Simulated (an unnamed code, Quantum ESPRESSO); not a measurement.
# Angle-resolved view of monolayer H-MoTe2, part 4 of 6

How far below the vacuum do the levels of monolayer H-MoTe2 lie, and where along the normal do they sit? Spin–orbit coupling is left out of the bands unless a step names it.

What experiments report for this system:
- Band energy, valence band maximum at K minus valence band top at Gamma: 0.615 eV (ARPES (He I, 21.2 eV); pristine exfoliated monolayer, measured at 30-40 K). “Direct Measurement of the Electronic Structure and band gap nature of atomic-layer-thick 2H-MoTe2”, 2020, arxiv:2001.05894.

The unnamed code and Quantum ESPRESSO 7.5; DFT, LDA, plane-wave PAW, default files, scalar-relativistic (the session's first sound run).

So far, gap on the k-mesh (eV): step 2 (the crystal that the slab is cut from) 1.04.

### 6. The same cell in Quantum ESPRESSO

This step: DFT, LDA, plane waves, ultrasoft GBRV pseudopotentials, scalar-relativistic (Quantum ESPRESSO 7.5).

The main run's cell is run in Quantum ESPRESSO, with other potentials, to see which digits hang on the program.

The input, scf.in:

```
&control
  calculation = 'scf'
  prefix = 'pes'
  outdir = './tmp'
  pseudo_dir = './pp'
  tprnfor = .true.
/
&system
  ibrav = 0
  nat = 3
  ntyp = 2
  ecutwfc = 40.0
  ecutrho = 200.0
  occupations = 'smearing'
  nbnd = 21
  smearing = 'fd'
  degauss = 0.00147
/
&electrons
  conv_thr = 3e-09
  mixing_beta = 0.3
  electron_maxstep = 120
  mixing_mode = 'local-TF'
/
ATOMIC_SPECIES
Te 127.6000 te_lda_v1.uspp.F.UPF
Mo 95.9500 mo_lda_v1.uspp.F.UPF
CELL_PARAMETERS angstrom
 3.560232814 0.000000000 0.000000000
 -1.780116407 3.083252060 0.000000000
 0.000000000 0.000000000 18.579974000
ATOMIC_POSITIONS crystal
Te 0.333333333 0.666666667 0.594230621
Mo 0.000000000 -0.000000000 0.500000000
Te 0.333333333 0.666666667 0.405769379
K_POINTS automatic
12 12 1 0 0 0
```

The run is started by

```bash
> OMP_NUM_THREADS=1 mpirun -n 8 pw.x -nk 8 -in scf.in > scf.out
```

Output:

```text
Program PWSCF v.7.5 starts

     This program is part of the open-source Quantum ESPRESSO suite
     for quantum simulation of materials; please cite
         "P. Giannozzi et al., J. Phys.:Condens. Matter 21 395502 (2009);
         "P. Giannozzi et al., J. Phys.:Condens. Matter 29 465901 (2017);
         "P. Giannozzi et al., J. Chem. Phys. 152 154105 (2020);
          URL
     in publications or presentations arising from this work. More details at

     Parallel version (MPI & OpenMP), running on       8 processor cores
     Number of MPI processes:                 8
     Threads/MPI process:                     1

     MPI processes distributed on     1 nodes
     163864 MiB available memory on the printing compute node when the environment starts

     Current dimensions of program PWSCF are:
     Max number of different atomic species (ntypx) = 10
     Max number of k-points (npk) =  40000
     Max angular momentum in pseudopotentials (lmaxx) =  4
     Message from routine setup:
     using ibrav=0 with symmetry is DISCOURAGED, use correct ibrav instead

     K-points division:     npool     =       8
     Subspace diagonalization in iterative solution of the eigenvalue problem:
     a serial algorithm will be used

     G-vector sticks info
     --------------------
     sticks:   dense  smooth     PW     G-vecs:    dense   smooth      PW
     Sum         625     499    151                65703    47187    7847

     Using Slab Decomposition

     bravais-lattice index     =            0
     lattice parameter (alat)  =       6.7279  a.u.
     unit-cell volume          =    1376.3508 (a.u.)^3
     number of atoms/cell      =            3
     number of atomic types    =            2
     number of electrons       =        26.00
     number of Kohn-Sham states=           21
     kinetic-energy cutoff     =      40.0000  Ry
     charge density cutoff     =     200.0000  Ry
     scf convergence threshold =      3.0E-09
     mixing beta               =       0.3000
     number of iterations used =            8  local-TF  mixing
     Exchange-correlation= SLA  PZ   NOGX NOGC
                           (   1   1   0   0   0   0   0)

     celldm(1)=   6.727865  celldm(2)=   0.000000  celldm(3)=   0.000000
     celldm(4)=   0.000000  celldm(5)=   0.000000  celldm(6)=   0.000000

     crystal axes: (cart. coord. in units of alat)
               a(1) = (   1.000000   0.000000   0.000000 )
               a(2) = (  -0.500000   0.866025   0.000000 )
               a(3) = (   0.000000   0.000000   5.218753 )

     reciprocal axes: (cart. coord. in units 2 pi/alat)
               b(1) = (  1.000000  0.577350 -0.000000 )
               b(2) = (  0.000000  1.154701  0.000000 )
               b(3) = (  0.000000 -0.000000  0.191617 )

     PseudoPot. # 1 for Te read from file:
     ./pp/te_lda_v1.uspp.F.UPF
     Pseudo is Ultrasoft + core correction, Zval =  6.0
     Generated by new atomic code, or converted to UPF format
     Using radial grid of  891 points,  5 beta functions with:
                l(1) =   0
                l(2) =   0
                l(3) =   1
                l(4) =   1
                l(5) =   2
     Q(r) pseudized with  6 coefficients,  rinner =    1.800   1.800   1.800
                                                       1.800   1.800

     PseudoPot. # 2 for Mo read from file:
     ./pp/mo_lda_v1.uspp.F.UPF
     Pseudo is Ultrasoft + core correction, Zval = 14.0
     Generated by new atomic code, or converted to UPF format
     Using radial grid of  889 points,  6 beta functions with:
                l(1) =   0
                l(2) =   0
                l(3) =   1
                l(4) =   1
                l(5) =   2
                l(6) =   2
     Q(r) pseudized with  6 coefficients,  rinner =    1.000   1.000   1.000
                                                       1.000   1.000

     atomic species   valence    mass     pseudopotential
     Te                6.00   127.60000     Te( 1.00)
     Mo               14.00    95.95000     Mo( 1.00)

     12 Sym. Ops. (no inversion) found

   Cartesian axes

     site n.     atom                  positions (alat units)
         1        Te     tau(   1) = (  -0.0000000   0.5773503   3.1011426  )
         2        Mo     tau(   2) = (   0.0000000   0.0000000   2.6093763  )
         3        Te     tau(   3) = (  -0.0000000   0.5773503   2.1176100  )

     number of k points=    19  Fermi-Dirac smearing, width (Ry)=  0.0015
                       cart. coord. in units 2pi/alat
        k(    1) = (   0.0000000   0.0000000   0.0000000), wk =   0.0138889
        k(    2) = (   0.0000000   0.0962250   0.0000000), wk =   0.0833333
        k(    3) = (   0.0000000   0.1924501   0.0000000), wk =   0.0833333
        k(    4) = (   0.0000000   0.2886751   0.0000000), wk =   0.0833333
        k(    5) = (   0.0000000   0.3849002   0.0000000), wk =   0.0833333
        k(    6) = (   0.0000000   0.4811252   0.0000000), wk =   0.0833333
        k(    7) = (   0.0000000  -0.5773503   0.0000000), wk =   0.0416667
        k(    8) = (   0.0833333   0.1443376   0.0000000), wk =   0.0833333
        k(    9) = (   0.0833333   0.2405626   0.0000000), wk =   0.1666667
        k(   10) = (   0.0833333   0.3367877   0.0000000), wk =   0.1666667
        k(   11) = (   0.0833333   0.4330127   0.0000000), wk =   0.1666667
        k(   12) = (   0.0833333   0.5292377   0.0000000), wk =   0.1666667
        k(   13) = (   0.1666667   0.2886751   0.0000000), wk =   0.0833333
        k(   14) = (   0.1666667   0.3849002   0.0000000), wk =   0.1666667
        k(   15) = (   0.1666667   0.4811252   0.0000000), wk =   0.1666667
        k(   16) = (   0.1666667   0.5773503   0.0000000), wk =   0.0833333
        k(   17) = (   0.2500000   0.4330127   0.0000000), wk =   0.0833333
        k(   18) = (   0.2500000   0.5292377   0.0000000), wk =   0.1666667
        k(   19) = (   0.3333333   0.5773503   0.0000000), wk =   0.0277778

     Dense  grid:    65703 G-vectors     FFT dimensions: (  32,  32, 160)

     Smooth grid:    47187 G-vectors     FFT dimensions: (  27,  27, 144)

     Initial potential from superposition of free atoms

     starting charge      25.9988, renormalised to      26.0000

     negative rho (up, down):  2.544E-03 0.000E+00
     Starting wfcs are   21 randomized atomic wfcs

     Self-consistent Calculation

[...]
Davidson diagonalization with overlap
     ethr =  1.79E-06,  avg # of iterations =  1.1

     negative rho (up, down):  2.689E-03 0.000E+00

     total energy              =    -192.62030626 Ry
     estimated scf accuracy    <       0.00023824 Ry

     iteration # 10     ecut=    40.00 Ry     beta= 0.30
     Davidson diagonalization with overlap
     ethr =  9.16E-07,  avg # of iterations =  4.8

     negative rho (up, down):  2.463E-03 0.000E+00

     total energy              =    -192.62033714 Ry
     estimated scf accuracy    <       0.00002475 Ry

     iteration # 11     ecut=    40.00 Ry     beta= 0.30
     Davidson diagonalization with overlap
     ethr =  9.52E-08,  avg # of iterations =  2.0

     negative rho (up, down):  2.427E-03 0.000E+00

     total energy              =    -192.62034304 Ry
     estimated scf accuracy    <       0.00000405 Ry

     iteration # 12     ecut=    40.00 Ry     beta= 0.30
     Davidson diagonalization with overlap
     ethr =  1.56E-08,  avg # of iterations =  2.0

     negative rho (up, down):  2.445E-03 0.000E+00

     total energy              =    -192.62034350 Ry
     estimated scf accuracy    <       0.00000073 Ry

     iteration # 13     ecut=    40.00 Ry     beta= 0.30
     Davidson diagonalization with overlap
     ethr =  2.81E-09,  avg # of iterations =  1.3

     negative rho (up, down):  2.455E-03 0.000E+00

     total energy              =    -192.62034349 Ry
     estimated scf accuracy    <       0.00000023 Ry

     iteration # 14     ecut=    40.00 Ry     beta= 0.30
     Davidson diagonalization with overlap
     ethr =  8.94E-10,  avg # of iterations =  2.0

     negative rho (up, down):  2.453E-03 0.000E+00

     total energy              =    -192.62034356 Ry
     estimated scf accuracy    <       0.00000006 Ry

     iteration # 15     ecut=    40.00 Ry     beta= 0.30
     Davidson diagonalization with overlap
     ethr =  2.44E-10,  avg # of iterations =  2.0

     negative rho (up, down):  2.455E-03 0.000E+00

     End of self-consistent calculation

          k = 0.0000 0.0000 0.0000 (  5891 PWs)   bands (ev):

   -60.3208 -34.5214 -34.4292 -34.4292 -12.4913 -11.4121  -4.7892  -1.6432
    -1.6432  -1.3077  -0.7879  -0.7879  -0.0682   3.2813   3.2813   3.6083
     3.6083   4.4806   4.9680   5.4247   6.3176

          k = 0.0000 0.0962 0.0000 (  5893 PWs)   bands (ev):

   -60.3202 -34.5196 -34.4374 -34.4311 -12.3982 -11.3507  -4.6878  -1.8557
    -1.5926  -1.5645  -0.9178  -0.6003  -0.0884   2.9070   3.0674   3.3832
     3.4008   4.6436   5.0829   5.6059   6.7152

          k = 0.0000 0.1925 0.0000 (  5874 PWs)   bands (ev):

   -60.3187 -34.5148 -34.4596 -34.4363 -12.1287 -11.1735  -4.4106  -2.4087
    -2.0960  -1.3403  -1.2336  -0.5315  -0.2076   2.2618   2.4337   2.9241
     3.6083   4.9606   5.4116   5.9243   7.3812

          k = 0.0000 0.2887 0.0000 (  5862 PWs)   bands (ev):

   -60.3165 -34.5082 -34.4898 -34.4433 -11.7154 -10.9041  -4.0940  -3.0907
    -2.7308  -1.6001  -1.0094  -0.7806  -0.4922   1.8223   2.4031   2.5002
     3.8215   5.4104   5.9157   6.3378   7.1416

          k = 0.0000 0.3849 0.0000 (  5880 PWs)   bands (ev):

   -60.3143 -34.5197 -34.5016 -34.4504 -11.2267 -10.5923  -4.3221  -3.4436
    -3.3149  -1.9162  -1.0552  -0.7099  -0.6419   1.7668   1.9702   2.9364
     3.9580   5.6871   6.1647   6.3539   6.9441

          k = 0.0000 0.4811 0.0000 (  5892 PWs)   bands (ev):

   -60.3128 -34.5416 -34.4968 -34.4555 -10.7924 -10.3257  -4.9280  -4.0246
    -3.2000  -2.1244  -1.2042  -0.6193  -0.3416   1.6878   1.8621   3.3871
     4.0224   4.6481   6.2115   6.5800   7.1796

          k = 0.0000-0.5774 0.0000 (  5910 PWs)   bands (ev):

   -60.3122 -34.5495 -34.4950 -34.4574 -10.6085 -10.2170  -5.1946  -4.2502
    -3.1702  -2.1965  -1.2473  -0.4873  -0.2229   1.5892   1.9305   3.5746
     4.0400   4.1416   6.1850   6.8413   7.0624

          k = 0.0833 0.1443 0.0000 (  5867 PWs)   bands (ev):

   -60.3192 -34.5163 -34.4522 -34.4351 -12.2168 -11.2313  -4.4973  -2.2264
    -1.9178  -1.4258  -1.2368  -0.4296  -0.1563   2.4771   2.4886   2.9910
     3.5477   4.8705   5.3067   5.8458   7.3524

          k = 0.0833 0.2406 0.0000 (  5870 PWs)   bands (ev):

[...]
3.7408   5.2650   5.7337   6.2310   7.7984

          k = 0.0833 0.3368 0.0000 (  5883 PWs)   bands (ev):

[...]
3.8535   5.7757   6.2912   6.6752   6.8555

          k = 0.0833 0.4330 0.0000 (  5880 PWs)   bands (ev):

[...]
3.8617   5.3393   6.5204   6.6694   7.4277

          k = 0.0833 0.5292 0.0000 (  5883 PWs)   bands (ev):

[...]
3.7689   4.4360   6.8135   7.0760   7.3265

          k = 0.1667 0.2887 0.0000 (  5879 PWs)   bands (ev):

[...]
3.8180   5.7425   6.2334   6.7136   7.4166

          k = 0.1667 0.3849 0.0000 (  5869 PWs)   bands (ev):

[...]
3.8615   6.0597   6.6247   6.7851   7.3680

          k = 0.1667 0.4811 0.0000 (  5882 PWs)   bands (ev):

[...]
3.9326   5.1110   7.1190   7.1418   7.6710

          k = 0.1667 0.5774 0.0000 (  5886 PWs)   bands (ev):

   -60.3117 -34.5399 -34.4935 -34.4757 -10.4846 -10.1232  -4.8634  -4.2550
    -3.0996  -2.4903  -1.9161  -1.2462  -0.0164   1.5323   2.2195   2.7813
     3.9792   4.6015   7.2169   7.3368   7.8539

          k = 0.2500 0.4330 0.0000 (  5877 PWs)   bands (ev):

   -60.3122 -34.5277 -34.4950 -34.4795 -10.6586 -10.2236  -4.4342  -3.9568
    -2.9247  -2.6325  -2.4735  -1.0409  -0.1459   1.6523   1.9927   2.3951
     4.0245   5.6754   6.6704   7.2067   7.4123

          k = 0.2500 0.5292 0.0000 (  5894 PWs)   bands (ev):

   -60.3114 -34.5295 -34.4926 -34.4912 -10.4127 -10.0669  -4.4829  -4.2612
    -3.1567  -2.6518  -2.6253  -1.2831   0.0553   1.3821   2.3622   2.4808
     4.2235   5.0711   6.2304   7.4350   8.1640

          k = 0.3333 0.5774 0.0000 (  5895 PWs)   bands (ev):

   -60.3111 -34.5219 -34.5038 -34.4917 -10.3243 -10.0067  -4.3453  -4.1613
    -3.6194  -2.7544  -2.6451  -1.3774   0.1974   1.1896   2.2387   2.7766
     4.3745   5.2930   5.4734   7.6485   8.7296

     the Fermi energy is     0.7909 ev

!    total energy              =    -192.62034357 Ry
     estimated scf accuracy    <          4.7E-10 Ry
     smearing contrib. (-TS)   =      -0.00000000 Ry
     internal energy E=F+TS    =    -192.62034357 Ry

     The total energy is F=E-TS. E is the sum of the following terms:
     one-electron contribution =    -769.58992940 Ry
     hartree contribution      =     386.14695593 Ry
     xc contribution           =     -48.15275064 Ry
     ewald contribution        =     238.97538053 Ry

     convergence has been achieved in  15 iterations

     negative rho (up, down):  2.455E-03 0.000E+00

     Forces acting on atoms (cartesian axes, Ry/au):

     atom    1 type  1   force =    -0.00000000    0.00000000    0.01115937
     atom    2 type  2   force =     0.00000000    0.00000000    0.00000000
     atom    3 type  1   force =     0.00000000    0.00000000   -0.01115937

     Total force =     0.015782     Total SCF correction =     0.000009

     XML data file, charge density, pseudopotentials, collected wavefunctions

     Called by init_run:

     Called by electrons:

     Called by c_bands:

     Called by *egterg:

     Called by h_psi:

     General routines

     Parallel routines

=------------------------------------------------------------------------------=
   JOB DONE.
=------------------------------------------------------------------------------=
```

This step gave:

| Property | Result |
| --- | --- |
| free energy | -2620.7333 eV |
| Fermi energy | 0.7909 eV |
| gap on the k-mesh | 0.9921 eV |

### 7. Quantum ESPRESSO: planar potential

pp.x writes the bare plus Hartree potential and average.x takes its planar mean, whose flat part in the vacuum is the vacuum level.

The input, pp.in:

```
&inputpp
  prefix = 'pes'
  outdir = './tmp'
  filplot = 'v.dat'
  plot_num = 11
/
```

The input, average.in:

```
1
v.dat
1.0
400
3
3.779
```

The run is started by

```bash
> OMP_NUM_THREADS=1 pp.x -in pp.in > pp.out
> OMP_NUM_THREADS=1 average.x < average.in > average.out
```

Output:

```text
[banner, memory and clock lines left out]
Program POST-PROC v.7.5 starts

          URL

     ./tmp/pes.save/

     IMPORTANT: XC functional enforced from input :
     Exchange-correlation= PZ
                           (   1   1   0   0   0   0   0)
     Any further DFT definition will be discarded
     Please, verify this is what you really want

     G-vector sticks info

     negative rho (up, down):  2.455E-03 0.000E+00

     Calling punch_plot, plot_num =  11
     Writing data to file  v.dat
     Message from routine chdens:
     namelist plot not found or invalid, exiting
```

Numbers from this step:

```
ionisation potential, upper face                                    : 5.243 eV
upper vacuum level less the lowest empty level (Kohn–Sham affinity) : 4.251 eV
ionisation potential, lower face                                    : 5.243 eV
```

From the valence-band maximum. The planar mean, electrostatic potential by z:

| z (Å) | planar mean, electrostatic potential (eV) |
| --- | --- |
| 0 | 5.24 |
| 1 | 5.24 |
| 2 | 5.24 |
| 3 | 5.24 |
| 4 | 5.24 |
| 5 | 5.19 |
| 6 | 4.34 |
| 7 | 9.20 |
| 8 | 11.0 |
| 9 | -16.2 |
| 10 | -5.55 |
| 11 | 21.5 |
| 12 | 1.32 |
| 13 | 4.96 |
| 14 | 5.23 |
| 15 | 5.24 |
| 16 | 5.24 |
| 17 | 5.24 |
| 18 | 5.24 |

[end of part 4 of 6]

[Logs are printed without paths, hosts, clocks, repeated set-up lines and the standing remarks that a program may print on its own settings, such as how far it seeks lower states.]

[Hosts, paths, dates, database ids (printed as entryN), source tags and the programs' standing remarks are cut or masked in the printed files.]

[Maps of the electrostatic potential energy from the unnamed code leave out the sawtooth potential of an applied field or a dipole correction, so their vacuum need not be flat; work functions include it.]
